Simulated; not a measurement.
# How NbC (Niobocarbide, Fm-3m) expands on warming

Wanted: α(T), C_P(T) and B(T) of NbC (Niobocarbide) in the quasi-harmonic approximation.

Main program and level: unnamed code; DFT PBEsol, scalar-relativistic, plane waves, PAW; PAW set soft_1.

## (1) Set-up

Symmetry: Fm-3m, No. 225, cubic system. The conventional cell has a = 4.469 Å, b = 4.469 Å, c = 4.469 Å, α = 90.00°, β = 90.00°, γ = 90.00°. Nearest to Nb lie 6 C at 2.23 Å. Nearest to C lie 6 Nb at 2.23 Å. Farther neighbours are not listed.

Coordinates:

```cif
data_structure
_symmetry_space_group_name_H-M 'P 1'
_symmetry_Int_Tables_number 1
_cell_length_a 3.1601
_cell_length_b 3.1601
_cell_length_c 3.1601
_cell_angle_alpha 60.000
_cell_angle_beta 60.000
_cell_angle_gamma 60.000
_cell_volume 22.32
loop_
_atom_site_label
_atom_site_type_symbol
_atom_site_fract_x
_atom_site_fract_y
_atom_site_fract_z
_atom_site_occupancy
Nb1 Nb 0.00000 0.00000 0.00000 1
C2 C 0.50000 0.50000 0.50000 1
```

## (2) Probe on a coarse mesh

Before spending time, one coarse run tells the gap and the pressure of the starting cell.

The input, input.yaml:

```yaml
crystal:
  lattice:
    - [0.0, 2.23455, 2.23455]
    - [2.23455, 0.0, 2.23455]
    - [2.23455, 2.23455, 0.0]
  atoms:
    - { symbol: Nb, position: [0.0, 0.0, 0.0] }
    - { symbol: C, position: [0.5, 0.5, 0.5] }
kpoints:
  mp_grid: { grid: [8, 8, 8] }
hamiltonian:
  xc: pbesol
  pseudopotentials: { kind: paw, paw: { folder: soft_1 }, xc_functional: pbe }
scf:
  occupations: { method: gaussian, width: 0.1 }
  lower_state_search: "off"
output:
  forces: true
  stress: true
  eigenvalues: true
```

Run with:

```bash
dft run input.yaml --threads 8 --pin off --max-ram 16384MiB --backend cpu --events-out ev --progress --plain --runs-dir out
```

Numbers of over 12 decimals in the logs are rounded to 6 here.

Output:

```text
Engine: dft, aarch64-unknown-linux-gnu
Pseudopotentials: kind: paw
Pseudopotential: Nb, paw, valence charge 13, recommended cutoff 420 eV (normal), soft_1/Nb.paw
Pseudopotential: C, paw, valence charge 4, recommended cutoff 420 eV (normal), soft_1/C.paw
Functional definition: PBEsol
  exchange = pbesol_x
  correlation = pbesol_c
Crystal: 2 atoms, lattice volume = 22.315 Å³
Basis set: ecut = 420 eV, 411 PW (Γ), exchange–correlation on 48×48×48 points (8 copies of the dense FFT grid, shifted against one another)
Bands: 13, of which v1, the nominal top of the filled ones, is band 9 counted from 1 (8 counted from 0)
Symmetry: 48 space group operations
Space group: Fm-3m (ITA 225), of the structure as read, at distance tolerance 2.8e-5 Å
k-points: 29 of 512
Non-local potential: Nb, projectors of the file, l = 0: 3, l = 1: 2, l = 2: 2, l = 3: 1
Non-local potential: C, projectors of the file, l = 0: 2, l = 1: 2, l = 2: 1
PAW form: soft (Blöchl's): semilocal exchange-correlation on the pseudo side does not see the compensation charge
PAW frozen core: Nb, regenerated for the run's functional, and the local potential with it (the file was generated under x = pbe(κ = 0.804, μ = 0.219515), c = pbe(β = 0.066725))
PAW frozen core: C, regenerated for the run's functional, and the local potential with it (the file was generated under x = pbe(κ = 0.804, μ = 0.219515), c = pbe(β = 0.066725))
PAW one-centre angular grid: Nb, 590 points (default); XC on 64 Gauss nodes
PAW one-centre angular grid: C, 110 points (default); XC on 64 Gauss nodes
Initial density: superposition of atomic densities (chi_scale 0.1, normalization cell, long waves kept (reshape's long-wave potential 0.00 eV rms))
Initial wavefunctions: pseudopotential atomic-orbital guess
Functional: x = pbesol(κ = 0.804, μ = 0.123457), c = pbesol(β = 0.046)
SCF iter   1: F=—  HF=-4745.536352 eV  |F-HF|=—  |Δ(HF+E_count)|=         —  Δρ=1.58e-1  dr2=8.22e0  ethr=3.10e-3  ⟨swp⟩=5.0  Hψ=1831  notcnv=0
preconditioner: auto → none  [metal: Δε(μ)=0.050 eV  Ē_g=10.651 eV  σ=0.100 eV  W_gap=0.27  n_scr=8 (ndim 8)  ℏωp=23.6 eV  f_vac=0.000  D(μ)=1.76/eV (n_scr^D=14)  sad-step TF]
SCF iter   2: F=—  HF=-4744.486406 eV  |F-HF|=—  |Δ(HF+E_count)|=    1.05e0  Δρ=1.13e-1  dr2=4.22e0  ethr=3.10e-3  ⟨swp⟩=2.1  Hψ=737  notcnv=0  defer=11
SCF iter   3: F=—  HF=-4743.440891 eV  |F-HF|=—  |Δ(HF+E_count)|=    1.05e0  Δρ=2.19e-2  dr2=1.51e-1  ethr=3.10e-3  ⟨swp⟩=2.6  Hψ=715  notcnv=0  defer=11
SCF iter   4: F=—  HF=-4743.408174 eV  |F-HF|=—  |Δ(HF+E_count)|=   3.27e-2  Δρ=1.15e-3  dr2=7.25e-5  ethr=8.86e-4  ⟨swp⟩=5.1  Hψ=3284  notcnv=0  defer=14
automatic band count: the SCF goes on with 17 bands, as 13 were too few: the levels above may hold too much charge
SCF iter   5: F=—  HF=-4743.407994 eV  |F-HF|=—  |Δ(HF+E_count)|=   1.80e-4  Δρ=2.34e-4  dr2=6.02e-6  ethr=4.26e-7  ⟨swp⟩=2.3  Hψ=983  notcnv=0  defer=14
SCF iter   6: F=—  HF=-4743.407997 eV  |F-HF|=—  |Δ(HF+E_count)|=   3.01e-6  Δρ=4.10e-5  dr2=4.92e-7  ethr=3.54e-8  ⟨swp⟩=2.6  Hψ=628  notcnv=0  defer=14
SCF iter   7: F=-4743.407997 eV  HF=-4743.407997 eV  |F-HF|=1.21e-8  |Δ(HF+E_count)|=   1.32e-7  Δρ=7.35e-6  dr2=1.49e-8  ethr=5.88e-10  ⟨swp⟩=7.3  Hψ=2171  notcnv=0
SCF 1 converged in 7 iterations: F = -4743.407997 eV  dr2 = 1.49e-8
  greatest PAW one-centre occupation: 0.998 electrons in one spin orbital (limit 2), on the Nb atom at site 0 (counted from 0), in its partial waves of l = 0
SCF converged after 7 iterations
Free energy (F): -4743.407997 eV
Harris-Foulkes:  -4743.407997 eV  (|F-HF|=1.21e-8)
Internal energy: -4743.403741 eV  (E = F + TS)
E sigma→0 (E₀):  -4743.405869 eV
Entropy (-TS):   -0.004256 eV (-2.128 meV/atom)
Fermi energy:    18.834750 eV
--- Per-component energies (eV) ---
  E_band       = -33.773703
  E_kinetic    = 459.853767
  E_local      = -649.113285  (includes V_loc(G=0)·N_el)
  E_nonlocal   = 117.278619
  E_hartree    = 211.548190
  E_xc         = -212.817931
  E_vxc        = -259.849546  (∫ρ·V_xc dr)
  E_paw        = -3121.313302  (= ΣΔE_a)
  E_vpaw       = -125.036837  (= ΣTr[D̂ρ^β])
  E_aug_tail   = 0.000049  (compensation charges beyond the density's cutoff)
  E_ewald      = -1549.049658
  E_core_change = 0.209810  (= ΣΔE_core)
  E_smearing   = -0.004256  (= −TS)
  E_closure    = 0.000000  (closes the sum)
  Σ components = -4743.407997   (vs F -4743.407997, Δ=0.00e0)
--- Forces (eV/Å), atoms counted from 1 ---
  atom   1  Nb    -0.00000000     0.00000000    -0.00000000
  atom   2  C      0.00000000     0.00000000     0.00000000
  max |Σ_I F_I| component: 2.30e-30 eV/Å
--- Stress (GPa, compression-positive) ---
       -4.007964       0.000000       0.000000
       -0.000000      -4.007964       0.000000
       -0.000000      -0.000000      -4.007964
  P = ⅓ Tr σ = -4.0080 GPa (-40.080 kbar)
--- Band table (eV; the first three rows and the last of 29) ---
  k-point 0: bands = [... 5 lower, 17.3648, 17.3648, 17.3648, 18.4985, 18.4985, 18.4985, 19.0465, 19.0465, ... 4 higher]
  k-point 1: bands = [... 5 lower, 16.0256, 16.4253, 16.4253, 17.9636, 17.9636, 19.1278, 21.2977, 21.2977, ... 4 higher]
  k-point 2: bands = [... 5 lower, 14.0196, 14.8764, 14.8764, 18.9157, 18.9157, 19.8568, 24.0299, 24.0299, ... 4 higher]
  k-point 28: bands = [... 5 lower, 14.0552, 14.3017, 14.3017, 20.2405, 20.2405, 21.9581, 23.8995, 24.1381, ... 4 higher]
```

Wall time 0.93 s (8 threads of Arm Neoverse V1, shared host); peak memory 0.28 GiB.

In the SCF lines HF is the Harris–Foulkes energy and dr2 the Hartree energy of the density residual, in eV; the loop may stop once dr2 is under the threshold and the program's other checks hold. Hψ counts applications of the Hamiltonian.

This step gave:

```yaml
pressure: -4.008 GPa
volume_per_atom: 11.16 Å³/atom
gap_on_the_k_mesh: 0 eV
```

The start is under -4.0 GPa at this level and looks like a metal on this mesh.

## (3) Relaxation

The vibrations must be taken about the equilibrium of this functional, not about the starting cell, so the structure is relaxed.

input.yaml: that of step 2 with these lines changed.

```diff
@@ -9,3 +9,3 @@
 kpoints:
-  mp_grid: { grid: [8, 8, 8] }
+  mp_grid: { grid: [16, 16, 16] }
 hamiltonian:
@@ -20 +20,10 @@
   eigenvalues: true
+  write_density: true
+  write_potential: true
+  elf: true
+  volumetric_format: npy
+relax:
+  adjacent_minimum: "off"
+  f_tol: 0.005
+  max_steps: 80
+  cell: { stress_tol: 0.05 }
```

Output:

```text
[...]
Crystal: 2 atoms, lattice volume = 22.315 Å³
Basis set: ecut = 420 eV, 411 PW (Γ), exchange–correlation on 48×48×48 points (8 copies of the dense FFT grid, shifted against one another)
Bands: 13, of which v1, the nominal top of the filled ones, is band 9 counted from 1 (8 counted from 0)
Symmetry: 48 space group operations
[...]
k-points: 145 of 4096
[...]
SCF iter   1: F=—  HF=-4745.556440 eV  |F-HF|=—  |Δ(HF+E_count)|=         —  Δρ=1.59e-1  dr2=8.34e0  ethr=3.10e-3  ⟨swp⟩=5.0  Hψ=9147  notcnv=0
[...]
SCF iter   7: F=-4743.414818 eV  HF=-4743.414818 eV  |F-HF|=1.61e-9  |Δ(HF+E_count)|=   1.98e-8  Δρ=2.68e-6  dr2=2.04e-9  ethr=8.56e-11  ⟨swp⟩=4.7  Hψ=9267  notcnv=0
SCF 1 converged in 7 iterations: F = -4743.414818 eV  dr2 = 2.04e-9
[...]
relax step   1: F+E_penalty+E_count = -4743.41481757 eV  Δ(F+E_penalty+E_count) = +0.000e0 eV  max|allowed force component| = 6.048e-30 eV/Å  Δτ_max = 0.0000 Å  P = -4.033 GPa  Ω = 22.315 Å³  (7 SCF iters, dr2 threshold 1.00e-7 eV, accepted)
Crystal: 2 atoms, lattice volume = 21.881 Å³
[...]
iter 1 solved again at ethr=3.89e-5 eV; its pass at ethr=3.10e-3 eV (dr2=6.61e-3 eV) is discarded
[...]
SCF iter   6: F=-4743.417829 eV  HF=-4743.417829 eV  |F-HF|=1.40e-10  |Δ(HF+E_count)|=  6.78e-10  Δρ=7.78e-7  dr2=1.67e-10  ethr=1.98e-11  ⟨swp⟩=4.8  Hψ=8796  notcnv=0
SCF 2 converged in 6 iterations: F = -4743.417829 eV  dr2 = 1.67e-10
relax step   2: F+E_penalty+E_count = -4743.41782855 eV  Δ(F+E_penalty+E_count) = -3.011e-3 eV  max|allowed force component| = 2.399e-30 eV/Å  Δτ_max = 0.0000 Å  P = +2.199 GPa  Ω = 21.881 Å³  energy of the carried Pulay correction = +3.844e-4 eV  (6 SCF iters, dr2 threshold 2.00e-7 eV, accepted)
Crystal: 2 atoms, lattice volume = 22.032 Å³
[...]
SCF iter   6: F=-4743.418705 eV  HF=-4743.418705 eV  |F-HF|=2.00e-11  |Δ(HF+E_count)|=  9.91e-11  Δρ=2.78e-7  dr2=2.16e-11  ethr=2.30e-12  ⟨swp⟩=4.1  Hψ=8150  notcnv=0
SCF 3 converged in 6 iterations: F = -4743.418705 eV  dr2 = 2.16e-11
relax step   3: F+E_penalty+E_count = -4743.41870474 eV  Δ(F+E_penalty+E_count) = -8.762e-4 eV  max|allowed force component| = 1.200e-30 eV/Å  Δτ_max = 0.0000 Å  P = -0.044 GPa  Ω = 22.032 Å³  energy of the carried Pulay correction = +2.496e-4 eV  (6 SCF iters, dr2 threshold 2.00e-7 eV, accepted)
[...]
relax step   4: F+E_penalty+E_count = -4743.41846501 eV  Δ(F+E_penalty+E_count) = +2.397e-4 eV  max|allowed force component| = 4.832e-30 eV/Å  Δτ_max = 0.0000 Å  P = -0.059 GPa  Ω = 22.032 Å³  stress off target by 5.93e-2 GPa  SCF on the basis re-selected at this cell (its energy is not comparable with the rows above)  (8 SCF iters)
[...]
relax step   5: F+E_penalty+E_count = -4743.41846938 eV  Δ(F+E_penalty+E_count) = -4.370e-6 eV  max|allowed force component| = 2.860e-30 eV/Å  Δτ_max = 0.0000 Å  P = -0.001 GPa  Ω = 22.028 Å³  energy of the carried Pulay correction = +3.617e-6 eV  (7 SCF iters, accepted)
[...]
SCF iter   1: F=—  HF=-4743.418461 eV  |F-HF|=—  |Δ(HF+E_count)|=         —  Δρ=1.50e-6  dr2=1.86e-10  ethr=2.57e-8  ⟨swp⟩=3.2  Hψ=15099  notcnv=0
eigensolver tolerance schedule: the retry pair's looser diagonalisation over-reported the residual by 23457.55 of it (diagonalisation noise at 0.24 of the residual, at the tolerance the schedule requests for it); recorded, not acted on — ethr = c·dr2/N_el stays at c = 1.0e-1
[...]
SCF iter   2: F=—  HF=-4743.418460 eV  |F-HF|=—  |Δ(HF+E_count)|=   1.49e-6  Δρ=7.20e-7  dr2=3.41e-11  ethr=1.10e-12  ⟨swp⟩=2.9  Hψ=3841  notcnv=0
[...]
SCF iter   7: F=-4743.418460 eV  HF=-4743.418460 eV  |F-HF|=0.00e0  |Δ(HF+E_count)|=  9.09e-13  Δρ=9.83e-10  dr2=2.67e-16  ethr=1.00e-12  ⟨swp⟩=1.9  Hψ=4723  notcnv=0
SCF 6 converged in 7 iterations: F = -4743.418460 eV  dr2 = 2.67e-16
relax step   6: F+E_penalty+E_count = -4743.41845952 eV  Δ(F+E_penalty+E_count) = +9.856e-6 eV  max|allowed force component| = 3.846e-30 eV/Å  Δτ_max = 0.0000 Å  P = -0.001 GPa  Ω = 22.028 Å³  stress off target by 7.86e-4 GPa  SCF on the basis re-selected at this cell (its energy is not comparable with the rows above)  (7 SCF iters)
[...]
SCF converged after 7 iterations
Free energy (F): -4743.418460 eV
[...]
Internal energy: -4743.414888 eV  (E = F + TS)
E sigma→0 (E₀):  -4743.416674 eV
Entropy (-TS):   -0.003572 eV (-1.786 meV/atom)
Fermi energy:    18.948956 eV
[...]
--- Stress (GPa, compression-positive) ---
       -0.000786      -0.000000      -0.000000
       -0.000000      -0.000786       0.000000
       -0.000000      -0.000000      -0.000786
  P = ⅓ Tr σ = -0.0008 GPa (-0.008 kbar)
--- Band table (eV; the first three rows and the last of 145) ---
  k-point 0: bands = [... 5 lower, 17.6153, 17.6153, 17.6153, 18.7608, 18.7608, 18.7608, 19.3318, 19.3318]
  k-point 1: bands = [... 5 lower, 17.1538, 17.4543, 17.4543, 18.1571, 18.1571, 19.0257, 20.2970, 20.2970]
  k-point 2: bands = [... 5 lower, 16.2632, 16.6659, 16.6659, 18.2244, 18.2244, 19.4035, 21.6083, 21.6083]
  k-point 144: bands = [... 5 lower, 14.2751, 14.5423, 14.5423, 20.5386, 20.5386, 22.3022, 24.2738, 24.5410]
--- Relaxed structure (4 steps of the walk, 4 accepted, 2 SCFs on fresh bases) ---
  F+E_penalty+E_count = -4743.41845952 eV   max|allowed force component| = 3.846e-30 eV/Å   (the final SCF, on the basis selected at the relaxed cell)
  cell:  # Å, volume = 22.0283 Å³
    - [0, 2.224933, 2.224933]
    - [2.224933, 0, 2.224933]
    - [2.224933, 2.224933, 0]
  atoms:
    - { symbol: Nb, position: [0, 0, 0] }
    - { symbol: C, position: [0.5, 0.5, 0.5] }
```

Run time: 3.7 s. Hardware: 8 threads; peak memory 0.37 GiB; 21 s of CPU time.

The steps of the relaxation:

```csv
step,energy less that of the first step (eV),largest force component (eV/Å),pressure (GPa),volume (Å³)
1,0.0000,0.0000,-4.03,22.32
2,-0.0030,0.0000,2.20,21.88
3,-0.0039,0.0000,-0.04,22.03
4*,-0.0036,0.0000,-0.06,22.03
5,-0.0037,0.0000,0.00,22.03
6*,-0.0036,0.0000,0.00,22.03
```

Relaxation steps marked * repeat the geometry before them on a plane-wave basis chosen anew for their cell, so energy and pressure can jump there.

The run keeps the 48 symmetry operations that it works with, so distortions that break them were not tested.

```csv
"conventional cell, symmetrised",before,after,change
a (Å),4.469,4.450,-0.4 %
b (Å),4.469,4.450,-0.4 %
c (Å),4.469,4.450,-0.4 %
volume (Å³/atom),11.16,11.01,-1.3 %
```

Final coordinates:

```xyz
2
Lattice="0.0000 2.2249 2.2249 2.2249 0.0000 2.2249 2.2249 2.2249 0.0000" Properties=species:S:1:pos:R:3 pbc="T T T"
Nb    0.0000    0.0000    0.0000
C     2.2249    2.2249    2.2249
```

This step gave:

```yaml
pressure: -7.86e-4 GPa
volume_per_atom: 11.01 Å³/atom
```

Electrostatic potential energy in the ac plane of the conventional cell at fractional y = 0.000, with atoms of Nb and C within 0.2 Å of it. With pseudopotentials it is smooth inside the atoms' cores, unlike the true potential.

Ten even steps from '0' (-56 eV) to '9' (18 eV), each cell a mean:
```
01489621489630
23699966899853
67899999999986
99999988899999
89998644589998
36997310258984
03896200048961
14896300148962
68998532369996
99999866789999
88999999999998
45899988999864
02589843699731
00489610389620
```
Columns run along a (4.4 Å; values clipped at the 3rd and 97th percentile), rows up along c (4.4 Å), edges of the conventional cell, whose origin can differ from the input's. Atoms in or near the plane, at fractional coordinates: Nb at (0.00, 0.00), Nb at (0.50, 0.50), C at (0.50, 0.00), C at (0.00, 0.50).

ELF in the ac plane of the conventional cell at fractional y = 0.000, with atoms of Nb and C within 0.2 Å of it. It is the smooth field of the valence electrons, not physical close to the nuclei.

Ten even steps from '0' (0.10) to '9' (0.76), each cell a mean:
```
59727942793496
98416999983269
43114677652124
33321122211233
99731477621589
68933898962697
06934952872792
27934965972794
99832699841699
76521244311467
22112333332112
76215899973147
89626976893389
28727920693495
```
Columns run along a (4.4 Å), rows up along c (4.4 Å), edges of the conventional cell, whose origin can differ from the input's. Atoms in or near the plane, at fractional coordinates: Nb at (0.00, 0.00), Nb at (0.50, 0.50), C at (0.50, 0.00), C at (0.00, 0.50).

Valence density in the ac plane of the conventional cell at fractional y = 0.000, with atoms of Nb and C within 0.2 Å of it. It is the smooth field of the valence electrons, not physical close to the nuclei.

Ten even steps from '0' (0.2 e/Å³) to '9' (5.0 e/Å³), each cell a mean:
```
98300122210169
74100112100036
11000000000001
00000000000000
10000134200001
22001489720012
22101799940022
22101699830012
21000367410011
00000011100000
00000000000000
42000011000013
97200122200148
99400222210179
```
Columns run along a (4.4 Å), rows up along c (4.4 Å), edges of the conventional cell, whose origin can differ from the input's. Atoms in or near the plane, at fractional coordinates: Nb at (0.00, 0.00), Nb at (0.50, 0.50), C at (0.50, 0.00), C at (0.00, 0.50).

The relaxation ends with a pressure of 0.00 GPa.

## (4) Tight relaxation

The relaxation is repeated with tighter thresholds on force and stress, since phonons are sensitive to what is left; a change of mesh or smearing in the input moves the cell too.

input.yaml, the sections that differ from step 3:

```yaml
crystal:
  lattice:
    - [0.0, 2.2249334337, 2.2249334337]
    - [2.2249334337, 0.0, 2.2249334337]
    - [2.2249334337, 2.2249334337, 0.0]
  atoms:
    - { symbol: Nb, position: [0.0, 0.0, 0.0] }
    - { symbol: C, position: [0.5, 0.5, 0.5] }
scf:
  occupations: { method: methfessel_paxton, width: 0.2 }
  lower_state_search: "off"
output:
  forces: true
  stress: true
  eigenvalues: true
relax:
  adjacent_minimum: "off"
  f_tol: 0.001
  max_steps: 60
  cell: { stress_tol: 0.01 }
# kpoints, hamiltonian: as in step 3
```

Output:

```text
[...]
Crystal: 2 atoms, lattice volume = 22.028 Å³
Basis set: ecut = 420 eV, 411 PW (Γ), exchange–correlation on 48×48×48 points (8 copies of the dense FFT grid, shifted against one another)
Bands: 13, of which v1, the nominal top of the filled ones, is band 9 counted from 1 (8 counted from 0)
Symmetry: 48 space group operations
[...]
k-points: 145 of 4096
[...]
k-point 144: bands = [... 5 lower, 14.2763, 14.5435, 14.5435, 20.5402, 20.5402, 22.3040, 24.2757, 24.5431, ... 4 higher]
--- Relaxed structure (2 steps of the walk, 2 accepted, 1 SCFs on fresh bases) ---
[...]
cell:  # Å, volume = 22.0268 Å³
    - [0.0, 2.224882, 2.224882]
    - [2.224882, 0, 2.224882]
    - [2.224882, 2.224882, 0]
  atoms:
    - { symbol: Nb, position: [0, 0, 0] }
    - { symbol: C, position: [0.5, 0.5, 0.5] }
[key lines of the parts left out:]
SCF converged after 4 iterations
Free energy (F): -4743.416643 eV
Fermi energy:    18.956881 eV
P = ⅓ Tr σ = 0.0072 GPa (0.072 kbar)
```

The job ended after 1.9 s (8 threads; peak memory 0.37 GiB).

Little changed from the start: no atom moved by 0.005 Å and no cell edge by 0.1 %.

This step gave:

```yaml
pressure: 0.007223 GPa
```

The residual pressure is 0.0072 GPa, small enough for phonons.

(Part 1 of 2 ends here.)

[Logs are printed without paths, hosts, clocks, repeated set-up lines and the standing remarks that a program may print on its own settings, such as how far it seeks lower states.]

[Hosts, paths, dates, database ids (printed as entryN), source tags and the programs' standing remarks are cut or masked in the printed files.]

[A step with changed settings may run another functional than the one named; its input shows which.]
